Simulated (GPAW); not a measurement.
# Mg2C3: optical spectrum from first principles

Aim: the dielectric function of Mg2C3, and the optical constants that follow from it.

Main program and level: GPAW 26.7.0; DFT, RPBE, plane-wave PAW (GPAW data sets), scalar-relativistic, RPA, optical limit.

Most raw output is cut from this account.

### 1. The structure

Symmetry: C2/m, No. 12, monoclinic system. The conventional cell has a = 4.831 Å, b = 4.700 Å, c = 4.987 Å, α = 90.00°, β = 104.25°, γ = 90.00°. Nearest to Mg lie 6 C at 2.24 to 2.55 Å. Nearest to C lie 2 C at 1.34 Å and 2 Mg at 2.35 Å. Nearest to C lie 1 C at 1.34 Å and 5 Mg at 2.24 to 2.55 Å. Farther neighbours are not listed.

Structure file:

```
Mg C
1.0
     2.41550   -2.35000    0.00000
     2.41550    2.35000    0.00000
    -1.22707    0.00000    4.83328
Mg C
2 3
Direct
  0.19130 0.19130 0.79890
  0.80870 0.80870 0.20110
  0.50000 0.50000 0.50000
  0.70110 0.70110 0.73850
  0.29890 0.29890 0.26150
```

### 2. Ground state

First the ground state: is it a metal or has it a gap?

This step: DFT, RPBE, plane-wave PAW (GPAW data sets), scalar-relativistic, ground state (GPAW 26.7.0).

Input file gs.py:

```python
from ase import Atoms
from ase.dft.bandgap import bandgap
from gpaw import GPAW, PW, FermiDirac

atoms = Atoms(['Mg', 'Mg', 'C', 'C', 'C'],
              cell=[[2.41550000, -2.35000000, 0.00000000],
                    [2.41550000, 2.35000000, 0.00000000],
                    [-1.22707000, 0.00000000, 4.83328000]],
              scaled_positions=[[0.19130000, 0.19130000, 0.79890000],
                                [0.80870000, 0.80870000, 0.20110000],
                                [0.50000000, 0.50000000, 0.50000000],
                                [0.70110000, 0.70110000, 0.73850000],
                                [0.29890000, 0.29890000, 0.26150000]],
              pbc=[True, True, True])
atoms.calc = GPAW(mode=PW(500), xc='RPBE', kpts={'size': (7, 7, 5), 'gamma': True},
                  occupations=FermiDirac(0.05), maxiter=150, txt='gs.txt')
print('energy (eV)', atoms.get_potential_energy())
print('Fermi level (eV)', atoms.calc.get_fermi_level())
print('valence electrons', atoms.calc.get_number_of_electrons())
print('gap (eV)', bandgap(atoms.calc, output=None)[0])
print('direct gap (eV)', bandgap(atoms.calc, direct=True, output=None)[0])
atoms.calc.write('gs.gpw')
```

Started as:

```sh
OMP_NUM_THREADS=1 python gs.py
```

The job ended after 37 s (1 thread of Arm Neoverse V2, shared host; peak memory 0.2 GiB).

This step gave:

* energy: -28.06 eV
* Fermi energy: 7.134 eV
* gap on the k-mesh: 1.946 eV
* direct gap on the mesh: 2.633 eV
* electrons: 32

There is a gap, 1.95 eV on this mesh (points off the mesh can give less), so no carriers' term is needed.

### 3. Bands for the response

The response needs many more empty bands than the density does.

This step: DFT, RPBE, plane-wave PAW (GPAW data sets), scalar-relativistic, bands at fixed density (GPAW 26.7.0).

Input file nscf.py:

```python
from ase.dft.bandgap import bandgap
from gpaw import GPAW, FermiDirac

calc = GPAW('gs.gpw').fixed_density(kpts={'size': (8, 8, 6), 'gamma': True}, nbands=43, convergence={'bands': 37},
                                    occupations=FermiDirac(0.001), txt='nscf.txt')
print('gap (eV)', bandgap(calc, output=None)[0])
print('direct gap (eV)', bandgap(calc, direct=True, output=None)[0])
print('top band over the Fermi level (eV)', min(calc.get_eigenvalues(kpt=k)[36] for k in range(len(calc.get_ibz_k_points()))) - calc.get_fermi_level())
calc.write('full.gpw', mode='all')
```

Started as:

```sh
OMP_NUM_THREADS=1 python nscf.py
```

Wall time 3.2 min (1 thread); peak memory 0.3 GiB.

This step gave:

- gap on the k-mesh: 1.756 eV
- direct gap on the mesh: 2.449 eV

### 4. Dielectric function, RPA

Transitions between filled and empty bands, summed over the zone, give the optical response, so mesh, band count and broadening shape it.

The induced potential is part of this response.

This step: DFT, RPBE, plane-wave PAW (GPAW data sets), scalar-relativistic, RPA, optical limit (GPAW 26.7.0).

Input file df.py:

```python
from gpaw.response.df import DielectricFunction

df = DielectricFunction('full.gpw', frequencies={'type': 'nonlinear', 'domega0': 0.03, 'omega2': 8},
                        ecut=50,
                        eta=0.2,
                        nbands=37,
                        txt='df.txt')
for direction in ['x', 'y', 'z']:
    df.get_dielectric_function(xc='RPA', direction=direction, filename=f'df_{direction}.csv')
```

Started as:

```sh
OMP_NUM_THREADS=1 python df.py
```

Run time: 18 s. Hardware: 1 thread; peak memory 0.25 GiB.

Read-outs, printed or worked out from the files:

* electronic dielectric constant ε∞, mean over x, y and z (by symmetry where fewer were run): 6.750

Sum at mesh points, not converged in k; values under the direct gap are tails of Lorentzian lines. The Im ε by photon energy; read off at these points:

| photon energy (eV) | E ∥ x | E ∥ y | E ∥ z |
| --- | --- | --- | --- |
| 0.00 | 0 | 0 | 0 |
| 0.50 | 0.0471 | 0.0308 | 0.0931 |
| 1.00 | 0.105 | 0.0680 | 0.211 |
| 1.50 | 0.194 | 0.123 | 0.401 |
| 2.00 | 0.378 | 0.228 | 0.830 |
| 2.50 | 1.09 | 0.552 | 2.66 |
| 3.00 | 3.46 | 1.98 | 8.10 |
| 3.50 | 5.71 | 4.96 | 16.1 |
| 4.00 | 6.78 | 4.87 | 13.8 |
| 4.38 | 8.24 | 4.76 | 11.2 |
| 4.50 | 8.16 | 4.56 | 10.5 |
| 5.00 | 7.06 | 3.23 | 7.48 |
| 5.50 | 5.94 | 2.58 | 6.45 |
| 6.00 | 3.91 | 2.06 | 6.04 |
| 6.50 | 3.50 | 2.40 | 5.62 |
| 7.00 | 3.56 | 3.64 | 5.31 |
| 7.50 | 3.77 | 4.57 | 4.35 |
| 7.67 | 3.80 | 4.76 | 4.00 |
| 8.00 | 4.31 | 4.58 | 3.49 |
| 8.50 | 3.80 | 4.15 | 2.77 |
| 9.00 | 4.59 | 3.97 | 2.31 |
| 9.28 | 4.62 | 3.83 | 2.21 |
| 9.50 | 4.59 | 3.89 | 2.24 |
| 10.00 | 4.29 | 3.69 | 3.07 |
| 10.50 | 3.21 | 3.56 | 2.98 |
| 11.00 | 2.63 | 3.66 | 2.72 |
| 11.50 | 2.18 | 3.33 | 2.00 |
| 12.00 | 1.83 | 3.12 | 1.85 |
| 12.50 | 1.79 | 2.87 | 1.66 |
| 13.00 | 1.48 | 2.51 | 1.56 |
| 13.50 | 1.46 | 2.15 | 1.33 |
| 14.00 | 1.28 | 1.49 | 1.26 |
| 14.50 | 1.27 | 1.41 | 1.15 |

The reflectivity at normal incidence has structure finer than the step of the table below, so its rows give means over 0.5 eV, whole bins alone (the curve runs from 0 to 15.0 eV). Peaks (eV: height): E ∥ x 4.52: 32.6, 8.15: 23.3, 10.45: 34.1; E ∥ y 3.43: 26.0, 13.86: 36.8; E ∥ z 3.55: 44.9, 7.50: 37.3, 11.25: 33.4.

Sum at mesh points, not converged in k. Reflectivity at normal incidence against photon energy; means over each step:

| photon energy (eV) | E ∥ x (%) | E ∥ y (%) | E ∥ z (%) |
| --- | --- | --- | --- |
| 0.5 | 18.7 | 15.0 | 25.0 |
| 1.0 | 19.2 | 15.3 | 25.8 |
| 1.5 | 20.1 | 16.1 | 27.2 |
| 2.0 | 21.8 | 17.3 | 29.8 |
| 2.5 | 24.9 | 19.7 | 34.1 |
| 3.0 | 27.4 | 23.1 | 39.3 |
| 3.5 | 29.3 | 25.2 | 44.1 |
| 4.0 | 30.3 | 23.6 | 44.2 |
| 4.5 | 32.3 | 21.8 | 42.8 |
| 5.0 | 30.9 | 16.7 | 37.9 |
| 5.5 | 30.3 | 13.5 | 34.6 |
| 6.0 | 23.9 | 12.6 | 34.0 |
| 6.5 | 19.2 | 15.4 | 34.4 |
| 7.0 | 19.1 | 19.6 | 34.6 |
| 7.5 | 19.9 | 22.2 | 36.7 |
| 8.0 | 22.2 | 22.9 | 35.4 |
| 8.5 | 21.5 | 22.0 | 32.4 |
| 9.0 | 24.8 | 21.6 | 26.5 |
| 9.5 | 28.2 | 21.9 | 19.4 |
| 10.0 | 32.4 | 22.4 | 22.3 |
| 10.5 | 34.0 | 21.8 | 27.5 |
| 11.0 | 31.8 | 24.4 | 30.4 |
| 11.5 | 31.5 | 25.7 | 31.5 |
| 12.0 | 29.1 | 26.4 | 28.6 |
| 12.5 | 27.3 | 27.9 | 27.7 |
| 13.0 | 26.4 | 30.6 | 27.2 |
| 13.5 | 24.6 | 33.9 | 27.3 |
| 14.0 | 23.4 | 34.9 | 26.2 |
| 14.5 | 23.5 | 30.2 | 25.5 |

Sum at mesh points, not converged in k; values under the direct gap are tails of Lorentzian lines. Table of Im ε, E ∥ x by photon energy; read off at these points:

| photon energy (eV) | without local fields | with local fields |
| --- | --- | --- |
| 0.00 | 0 | 0 |
| 0.50 | 0.0737 | 0.0471 |
| 1.00 | 0.166 | 0.105 |
| 1.50 | 0.315 | 0.194 |
| 2.00 | 0.636 | 0.378 |
| 2.50 | 1.89 | 1.09 |
| 3.00 | 6.99 | 3.46 |
| 3.50 | 11.6 | 5.71 |
| 4.00 | 11.0 | 6.78 |
| 4.38 | 8.97 | 8.24 |
| 4.50 | 7.95 | 8.16 |
| 5.00 | 5.81 | 7.06 |
| 5.50 | 4.73 | 5.94 |
| 6.00 | 3.59 | 3.91 |
| 6.50 | 3.69 | 3.50 |
| 7.00 | 4.21 | 3.56 |
| 7.50 | 4.64 | 3.77 |
| 8.00 | 5.65 | 4.31 |
| 8.50 | 5.19 | 3.80 |
| 9.00 | 5.32 | 4.59 |
| 9.50 | 4.33 | 4.59 |
| 10.00 | 4.11 | 4.29 |
| 10.50 | 3.24 | 3.21 |
| 11.00 | 2.64 | 2.63 |
| 11.50 | 2.19 | 2.18 |
| 12.00 | 1.81 | 1.83 |
| 12.50 | 1.81 | 1.79 |
| 13.00 | 1.50 | 1.48 |
| 13.50 | 1.46 | 1.46 |
| 14.00 | 1.27 | 1.28 |
| 14.50 | 1.21 | 1.27 |

Sum at mesh points, not converged in k; values under the direct gap are tails of Lorentzian lines. Loss function −Im 1/ε at q → 0 against energy loss; read off at these points:

| energy loss (eV) | E ∥ x | E ∥ y | E ∥ z |
| --- | --- | --- | --- |
| 0.0 | 0 | 0 | 0 |
| 0.5 | 0.00117 | 0.00118 | 0.00115 |
| 1.0 | 0.00246 | 0.00249 | 0.00240 |
| 1.5 | 0.00408 | 0.00413 | 0.00393 |
| 2.0 | 0.00663 | 0.00661 | 0.00627 |
| 2.5 | 0.0138 | 0.0123 | 0.0129 |
| 3.0 | 0.0372 | 0.0318 | 0.0257 |
| 3.5 | 0.0549 | 0.0750 | 0.0446 |
| 4.0 | 0.0719 | 0.108 | 0.0695 |
| 4.5 | 0.0973 | 0.156 | 0.0952 |
| 5.0 | 0.126 | 0.196 | 0.134 |
| 5.5 | 0.163 | 0.187 | 0.154 |
| 6.0 | 0.244 | 0.140 | 0.165 |
| 6.5 | 0.234 | 0.110 | 0.177 |
| 7.0 | 0.219 | 0.114 | 0.186 |
| 7.5 | 0.214 | 0.141 | 0.210 |
| 8.0 | 0.200 | 0.176 | 0.256 |
| 8.5 | 0.230 | 0.207 | 0.325 |
| 9.0 | 0.204 | 0.225 | 0.416 |
| 9.5 | 0.217 | 0.234 | 0.441 |
| 10.0 | 0.228 | 0.259 | 0.323 |
| 10.5 | 0.281 | 0.263 | 0.330 |
| 11.0 | 0.346 | 0.270 | 0.345 |
| 11.5 | 0.402 | 0.300 | 0.430 |
| 12.0 | 0.485 | 0.319 | 0.491 |
| 12.5 | 0.515 | 0.341 | 0.546 |
| 13.0 | 0.618 | 0.364 | 0.587 |
| 13.5 | 0.651 | 0.386 | 0.668 |
| 14.0 | 0.749 | 0.495 | 0.719 |
| 14.5 | 0.748 | 0.604 | 0.795 |

Optical constants at common wavelengths, from n + ik = √ε:

| wavelength (nm) | n x | k x | R (%) x | 1/α x | n y | k y | R (%) y | 1/α y |
| --- | --- | --- | --- | --- | --- | --- | --- | --- |
| 1064 | 2.57 | 0.025 | 19.4 | 3.4 µm | 2.30 | 0.018 | 15.5 | 4.7 µm |
| 800 | 2.63 | 0.039 | 20.2 | 1.6 µm | 2.34 | 0.028 | 16.1 | 2.3 µm |
| 532 | 2.88 | 0.123 | 23.6 | 344 nm | 2.52 | 0.077 | 18.6 | 553 nm |
| 450 | 3.10 | 0.384 | 26.9 | 93 nm | 2.70 | 0.208 | 21.4 | 172 nm |
| 365 | 3.09 | 0.850 | 29.2 | 34 nm | 2.81 | 0.811 | 25.9 | 36 nm |
| 308 | 2.89 | 1.189 | 30.1 | 21 nm | 2.37 | 1.034 | 23.7 | 24 nm |
| 193 | 1.64 | 1.068 | 19.1 | 14 nm | 2.05 | 0.564 | 14.8 | 27 nm |

Below the direct gap, k and the depth come from the tails of the Lorentzian lines, not from transitions.

Rows near the edge hang on the gap, which this functional as a rule makes too small, and phonon-assisted absorption is left out.

### 5. Summary of results

- electronic dielectric constant ε∞, mean over x, y and z (by symmetry where fewer were run) (RPA): 6.75

In words: At this level (RPBE, RPA) Mg2C3 has a mean ε∞ = 6.75 and n = 2.54 at 1550 nm (E ∥ x). On the mesh the gap is 1.76 eV and the least direct gap 2.45 eV, so on this mesh the band edges lie at different points. Local fields change the static value along x from 7.73 to 6.29 (-19 %). The static values by axis are 6.29 (x), 5.07 (y), 8.89 (z). Excitons and phonon-assisted transitions are missing; RPBE gaps are as a rule too small, which pulls the onset down and ε∞ up. The sum runs over mesh points 0.24 Å⁻¹ apart with no interpolation, so peaks are partly noise of the mesh and static values carry its error.

[Machine, clock and banner lines and Python warnings are left out of the logs.]

[Logs are printed without paths, hosts, clocks, repeated set-up lines and the standing remarks that a program may print on its own settings, such as how far it seeks lower states.]

[Hosts, paths, dates, database ids (printed as entryN), source tags and the programs' standing remarks are cut or masked in the printed files.]
